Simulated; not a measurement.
## Cost against accuracy in the optics of Pd

Settings are changed, step by step, from a base run on Pd.

Program: an electronic-structure code. Level of theory: DFT, PBE, plane-wave PAW, default files, scalar-relativistic, independent-particle optical response without local fields. Results are calculated unless marked as measured.

## Step 1: Set-up

Symmetry: Fm-3m, No. 225, cubic system. Conventional cell: a = 3.893 Å, b = 3.893 Å, c = 3.893 Å, α = 90.00°, β = 90.00°, γ = 90.00°. Pd has 12 Pd at 2.75 Å nearest.

## Step 2: Spectrum

The spectrum is a sum over vertical transitions between filled and empty bands at the fixed density, so many empty bands are needed.

input.yaml

```yaml
crystal:
  lattice:
    - [0.0, 1.9465, 1.9465]
    - [1.9465, 0.0, 1.9465]
    - [1.9465, 1.9465, 0.0]
  atoms:
    - { symbol: Pd, position: [0.0, 0.0, 0.0] }
kpoints:
  mp_grid: { grid: [13, 13, 13] }
scf:
  occupations: { method: fermi_dirac, width: 0.05 }
hamiltonian:
  xc: pbe
  pseudopotentials: { kind: paw }
output:
  optics:
    e_range: [0, 20]
    de: 0.05
    sigma: 0.1
    drude_damping: 0.1
    nscf_kmesh: { grid: [16, 16, 16] }
    bands: { spectra_wanted_up_to: 20 }
```

Command:

```
$ dft run input.yaml --threads 4 --pin off --max-ram 8192MiB --backend cpu --events-out ev --progress --plain --runs-dir out
```

Numbers of over 12 decimals in the logs are rounded to 6 here.

Log:

```text
[...]
Crystal: 1 atoms, lattice volume = 14.750 Å³
Basis set: ecut = 420 eV, 283 PW (Γ)
Bands: 13, of which v1, the nominal top of the filled ones, is band 9 counted from 1 (8 counted from 0)
[...]
Space group: Fm-3m (ITA 225), of the structure as read, at distance tolerance 2.5e-5 Å
k-points: 84 of 2197
[...]
SCF 1 converged in 7 iterations: F = -6972.849385 eV  dr2 = 5.37e-14
[...]
SCF converged after 7 iterations
Free energy (F): -6972.849385 eV
[...]
Fermi energy:    19.854286 eV
[...]
(head of the table of spectra)
# intraband_term = drude
# n_periodic_directions = 3
# eps1_interband_at_0(xx yy zz xy xz yz) = 179.285498 179.285498 179.285498 0.000000 0.000000 -0.000000
# eps1_interband_at_0_completed(xx yy zz) = 179.423522 179.423522 179.423522
# k_sum = mesh_cells
# eps2_relative_error = 0.0020
# drude_weight_relative_error = 0.0109
# eps1_interband_at_0_relative_error = 0.0051
# f_sum_interband_n_eff(xx yy zz) = 10.411139 10.411139 10.411139
# f_sum_interband_n_eff_momentum_only(xx yy zz) = 6.448310 6.448310 6.448310
# fermi_ev = 19.835804
# fermi_mp_grid = 16 16 16
# fermi_mp_shift = 0 0 0
# occupation_method = fermi_dirac
# smearing_width_ev = 5e-2
# drude_damping_ev = 1e-1
# drude_plasma_energy_squared_ev2(xx yy zz xy xz yz) = 54.464478 54.464478 54.464478 -0.000000 0.000000 0.000000
# drude_plasma_energy_ev(xx yy zz) = 7.380005 7.380005 7.380005
# f_sum_intraband_n_eff(xx yy zz) = 0.582629 0.582629 0.582629
# f_sum_n_eff(xx yy zz) = 10.993768 10.993768 10.993768 of n_electrons = 18.000000
```

Run time: 8 s. Hardware: 4 threads of Intel Xeon Platinum 8488C (Sapphire Rapids), shared host; peak memory 1 GiB; 29 s of CPU time.

Read-outs, printed or worked out from the files:

| Property | Result |
| --- | --- |
| centre of weight of the strongest loss peak in the window | 7.655 eV |
| Drude plasma energy, first axis | 7.380 eV |
| bands summed | 20 |
| spectra valid up to | 35.61 eV |
| program's estimate of the k-sum error in Im epsilon | 0.2 % |
| electrons in the f-sum | 10.99 |

The Im ε, any direction by photon energy; read off at these points:

```
photon energy (eV)  Im ε, any direction
                 1                 55.9
                 2                 18.5
                 3                 8.78
                 4                 5.71
                 5                 5.00
                 6                 3.03
                 7                 1.89
                 8                 1.66
                 9                 1.91
                10                 2.39
                11                 2.12
                12                 2.34
                13                 2.45
                14                 2.49
                15                 2.50
                16                 2.21
                17                 1.99
                18                 1.97
                19                 2.16
                20                 3.47
```

## Step 3: Functional LDA

Another local or semilocal functional on the same cell shows how much of the result is the choice of functional.

This step: DFT, LDA, plane-wave PAW, default files, scalar-relativistic, independent-particle optical response without local fields.

Edit input.yaml of step 2 so:

```diff
@@ -12,3 +12,3 @@
 hamiltonian:
-  xc: pbe
+  xc: lda
   pseudopotentials: { kind: paw }
```

Log:

```text
[...]
Crystal: 1 atoms, lattice volume = 14.750 Å³
Basis set: ecut = 420 eV, 283 PW (Γ)
Bands: 13, of which v1, the nominal top of the filled ones, is band 9 counted from 1 (8 counted from 0)
[...]
k-points: 84 of 2197
[...]
SCF 1 converged in 7 iterations: F = -6844.578753 eV  dr2 = 3.38e-13
[...]
SCF converged after 7 iterations
Free energy (F): -6844.578753 eV
[...]
Fermi energy:    19.497871 eV
[...]
(head of the table of spectra)
# intraband_term = drude
# n_periodic_directions = 3
[...]
# eps1_interband_at_0_completed(xx yy zz) = 195.270777 195.270777 195.270777
# k_sum = mesh_cells
# eps2_relative_error = 0.0020
# drude_weight_relative_error = 0.0054
# eps1_interband_at_0_relative_error = 0.0055
# f_sum_interband_n_eff(xx yy zz) = 10.444247 10.444247 10.444247
# f_sum_interband_n_eff_momentum_only(xx yy zz) = 6.486014 6.486014 6.486014
# fermi_ev = 19.479138
# fermi_mp_grid = 16 16 16
# fermi_mp_shift = 0 0 0
# occupation_method = fermi_dirac
# smearing_width_ev = 5e-2
# drude_damping_ev = 1e-1
[...]
# drude_plasma_energy_ev(xx yy zz) = 7.430427 7.430427 7.430427
# f_sum_intraband_n_eff(xx yy zz) = 0.590617 0.590617 0.590617
# f_sum_n_eff(xx yy zz) = 11.034865 11.034865 11.034865 of n_electrons = 18.000000
```

Elapsed: 7.9 s, on 4 threads; peak memory 1 GiB.

This step gave:

| Property | Result |
| --- | --- |
| centre of weight of the strongest loss peak in the window | 7.677 eV |
| Drude plasma energy, first axis | 7.430 eV |
| spectra valid up to | 35.42 eV |
| electrons in the f-sum | 11.03 |

The runs together. The Im ε by photon energy; read off at these points:

```
photon energy (eV)  base run  functional LDA
               0.5       125             129
               1.0      55.9            56.7
               1.5      30.0            29.8
               2.0      18.5            18.3
               2.5      13.3            13.3
               3.0      8.78            8.74
               3.5      6.83            6.83
               4.0      5.71            5.70
               4.5      4.59            4.55
               5.0      5.00            5.09
               5.5      3.82            3.92
               6.0      3.03            3.09
               6.5      2.43            2.47
               7.0      1.89            1.92
               7.5      1.49            1.59
               8.0      1.66            1.75
               8.5      1.62            1.70
               9.0      1.91            2.20
               9.5      2.20            2.27
              10.0      2.39            2.45
              10.5      2.11            2.15
              11.0      2.12            2.25
              11.5      2.31            2.39
              12.0      2.34            2.36
              12.5      2.26            2.29
              13.0      2.45            2.54
              13.5      2.55            2.56
              14.0      2.49            2.49
              14.5      2.43            2.47
              15.0      2.50            2.49
              15.5      2.38            2.34
              16.0      2.21            2.17
              16.5      2.12            2.09
              17.0      1.99            1.96
              17.5      1.94            1.91
              18.0      1.97            1.95
              18.5      2.00            1.97
              19.0      2.16            2.12
              19.5      3.33            3.34
              20.0      3.47            3.53
```

The Drude plasma energy along the first axis goes from 7.38 to 7.43 eV and the centre of weight of the strongest loss peak goes from 7.66 to 7.68 eV, at about the same cost.

## Step 4: Functional r2SCAN

The geometry of step 2 again, with the functional and the cutoff changed.

One rung up from the GGA: a meta-GGA.

This step: DFT, r2SCAN, plane-wave PAW, default files, scalar-relativistic, independent-particle optical response without local fields.

Edit input.yaml of step 3 so:

```diff
@@ -12,3 +12,3 @@
 hamiltonian:
-  xc: lda
+  xc: r2scan
   pseudopotentials: { kind: paw }
```

Total energies of two functionals don't compare. The cutoff isn't typed and follows the default for these files.

Log:

```text
[...]
Crystal: 1 atoms, lattice volume = 14.750 Å³
Basis set: ecut = 500 eV, 339 PW (Γ), exchange–correlation on 96×96×96 points (64 copies of the dense FFT grid, shifted against one another)
Bands: 13, of which v1, the nominal top of the filled ones, is band 9 counted from 1 (8 counted from 0)
[...]
k-points: 84 of 2197
[...]
SCF 1 converged in 10 iterations: F = -6985.749930 eV  dr2 = 7.08e-13
[...]
SCF converged after 10 iterations
Free energy (F): -6985.749930 eV
[...]
Fermi energy:    19.629236 eV
[...]
(head of the table of spectra)
# intraband_term = drude
# n_periodic_directions = 3
[...]
# eps1_interband_at_0_completed(xx yy zz) = 141.214234 141.214234 141.214234
# k_sum = mesh_cells
# eps2_relative_error = 0.0020
# drude_weight_relative_error = 0.0040
# eps1_interband_at_0_relative_error = 0.0044
# f_sum_interband_n_eff(xx yy zz) = 10.772787 10.772787 10.772787
# f_sum_interband_n_eff_momentum_only(xx yy zz) = 6.216043 6.216043 6.216043
# fermi_ev = 19.611712
# fermi_mp_grid = 16 16 16
# fermi_mp_shift = 0 0 0
# occupation_method = fermi_dirac
# smearing_width_ev = 5e-2
# drude_damping_ev = 1e-1
[...]
# drude_plasma_energy_ev(xx yy zz) = 7.436362 7.436362 7.436362
# f_sum_intraband_n_eff(xx yy zz) = 0.591561 0.591561 0.591561
# f_sum_n_eff(xx yy zz) = 11.364348 11.364348 11.364348 of n_electrons = 18.000000
```

Wall time 9.9 s (4 threads); peak memory 1.1 GiB; 36 s of CPU time.

Numbers from this step:

```
centre of weight of the strongest loss peak in the window : 7.979 eV
Drude plasma energy, first axis                           : 7.436 eV
spectra valid up to                                       : 37.12 eV
electrons in the f-sum                                    : 11.36
```

The runs together. The Im ε by photon energy; read off at these points:

```
photon energy (eV)  base run  functional r2SCAN
                 1      55.9               52.9
                 2      18.5               19.5
                 3      8.78               9.23
                 4      5.71               5.91
                 5      5.00               4.97
                 6      3.03               3.07
                 7      1.89               2.03
                 8      1.66               1.30
                 9      1.91               1.46
                10      2.39               2.00
                11      2.12               1.91
                12      2.34               2.11
                13      2.45               2.06
                14      2.49               2.39
                15      2.50               2.31
                16      2.21               2.34
                17      1.99               2.06
                18      1.97               1.88
                19      2.16               1.87
                20      3.47               2.22
```

The Drude plasma energy along the first axis goes from 7.38 to 7.44 eV and the centre of weight of the strongest loss peak goes from 7.66 to 7.98 eV, at about the same cost.

## Step 5: Spin-orbit coupling

Spin-orbit coupling splits p, d and f bands, most on heavy atoms, and doubles the states to solve for.

This step: DFT, PBE, plane-wave PAW, default files, with spin-orbit coupling, independent-particle optical response without local fields.

Edit input.yaml of step 4 so:

```diff
@@ -12,4 +12,7 @@
 hamiltonian:
-  xc: r2scan
-  pseudopotentials: { kind: paw }
+  xc: pbe
+  pseudopotentials: { kind: paw_fr }
+magnetization:
+  noncollinear: true
+  spin_orbit: true
 output:
```

Log:

```text
[...]
Crystal: 1 atoms, lattice volume = 14.750 Å³
Basis set: ecut = 420 eV, 283 PW (Γ)
Bands: 26, of which v1, the nominal top of the filled ones, is band 18 counted from 1 (17 counted from 0)
[...]
k-points: 84 of 2197
[...]
SCF 1 converged in 8 iterations: F = -6974.919943 eV  dr2 = 1.88e-12
[...]
SCF converged after 8 iterations
Magnetization: |M| = 0.0000 μB,  M = (+0.0000, +0.0000, +0.0000) μB
[...]
Free energy (F): -6974.919943 eV
[...]
Fermi energy:    19.872637 eV
[...]
(head of the table of spectra)
# intraband_term = drude
# n_periodic_directions = 3
[...]
# eps1_interband_at_0_completed(xx yy zz) = 130.124821 130.124821 130.124821
# k_sum = mesh_cells
# eps2_relative_error = 0.0020
# drude_weight_relative_error = 0.0097
# eps1_interband_at_0_relative_error = 0.0278
# f_sum_interband_n_eff(xx yy zz) = 10.200489 10.200489 10.200489
# f_sum_interband_n_eff_momentum_only(xx yy zz) = 6.332524 6.332524 6.332524
# fermi_ev = 19.854291
# fermi_mp_grid = 16 16 16
# fermi_mp_shift = 0 0 0
# occupation_method = fermi_dirac
# smearing_width_ev = 5e-2
# drude_damping_ev = 1e-1
[...]
# drude_plasma_energy_ev(xx yy zz) = 7.125686 7.125686 7.125686
# f_sum_intraband_n_eff(xx yy zz) = 0.543165 0.543165 0.543165
# f_sum_n_eff(xx yy zz) = 10.743654 10.743654 10.743654 of n_electrons = 18.000000
```

Run time: 36 s. Hardware: 4 threads; peak memory 1.5 GiB.

Numbers from this step:

| Item | Value |
| --- | --- |
| centre of weight of the strongest loss peak in the window | 7.667 eV |
| Drude plasma energy, first axis | 7.126 eV |
| bands summed | 39 |
| spectra valid up to | 35.61 eV |
| electrons in the f-sum | 10.74 |

The runs together. Table of Im ε by photon energy; read off at these points:

```
photon energy (eV)  base run  spin-orbit coupling
               0.5       125                  139
               1.0      55.9                 57.5
               1.5      30.0                 30.4
               2.0      18.5                 18.6
               2.5      13.3                 13.6
               3.0      8.78                 9.11
               3.5      6.83                 7.12
               4.0      5.71                 5.88
               4.5      4.59                 4.69
               5.0      5.00                 5.08
               5.5      3.82                 3.87
               6.0      3.03                 3.05
               6.5      2.43                 2.44
               7.0      1.89                 1.90
               7.5      1.49                 1.50
               8.0      1.66                 1.70
               8.5      1.62                 1.64
               9.0      1.91                 1.95
               9.5      2.20                 2.06
              10.0      2.39                 2.39
              10.5      2.11                 2.11
              11.0      2.12                 2.12
              11.5      2.31                 2.33
              12.0      2.34                 2.36
              12.5      2.26                 2.30
              13.0      2.45                 2.47
              13.5      2.55                 2.54
              14.0      2.49                 2.47
              14.5      2.43                 2.41
              15.0      2.50                 2.50
              15.5      2.38                 2.39
              16.0      2.21                 2.22
              16.5      2.12                 2.13
              17.0      1.99                 2.00
              17.5      1.94                 1.94
              18.0      1.97                 1.99
              18.5      2.00                 2.02
              19.0      2.16                 2.21
              19.5      3.33                 2.88
              20.0      3.47                 3.55
```

The Drude plasma energy along the first axis goes from 7.38 to 7.13 eV and the centre of weight of the strongest loss peak hardly moves (7.655 to 7.667 eV), at 4.5 times the base run's time.

## Step 6: The ladder

Times are for 4 threads of Intel Xeon Platinum 8488C (Sapphire Rapids), shared host. The series side by side:

```
no.                  run  Drude plasma energy, first axis (eV)  centre of weight of the strongest loss peak in the window (eV)   time  memory (GiB)
  1             spectrum                                 7.380                                                           7.655    8 s           1.0
  2       functional LDA                                 7.430                                                           7.677  7.9 s           1.0
  3    functional r2SCAN                                 7.436                                                           7.979  9.9 s           1.1
  4  spin-orbit coupling                                 7.126                                                           7.667   36 s           1.5
```

## Step 7: Summary of results

| Item | Value |
| --- | --- |
| Drude plasma energy, first axis | 7.38 eV |
| centre of weight of the strongest loss peak in the window, first axis | 7.66 eV |

**Reading.** The Drude plasma energy along the first axis moves most in “spin-orbit coupling” (-3 %). It changes by under 1 % in “functional r2SCAN” and “functional LDA”. Along x the bare Drude plasma energy is 7.4 eV; Re ε first rises through zero at 7.47 eV. Across the runs of step 6 the Drude plasma energy, first axis runs from 7.13 eV (spin-orbit coupling) to 7.44 eV (functional r2SCAN), while the wall time spans a factor of 4.6. In the base run ε includes the program's bounded estimate of what the bands above those summed add. The carriers' damping of 0.1 eV is typed, not computed; at 0.8 eV the carriers give 15 % of Im ε along the first axis; the rest comes from the sum over bands, which at low energy also holds close bands and the noise of the mesh. The Fermi-Dirac width of 0.05 eV acts as an electron temperature of 580 K in the carriers' term.

[Logs are printed without paths, hosts, clocks, repeated set-up lines and the standing remarks that a program may print on its own settings, such as how far it seeks lower states.]

[Hosts, paths, dates, database ids (printed as entryN), source tags and the programs' standing remarks are cut or masked in the printed files.]
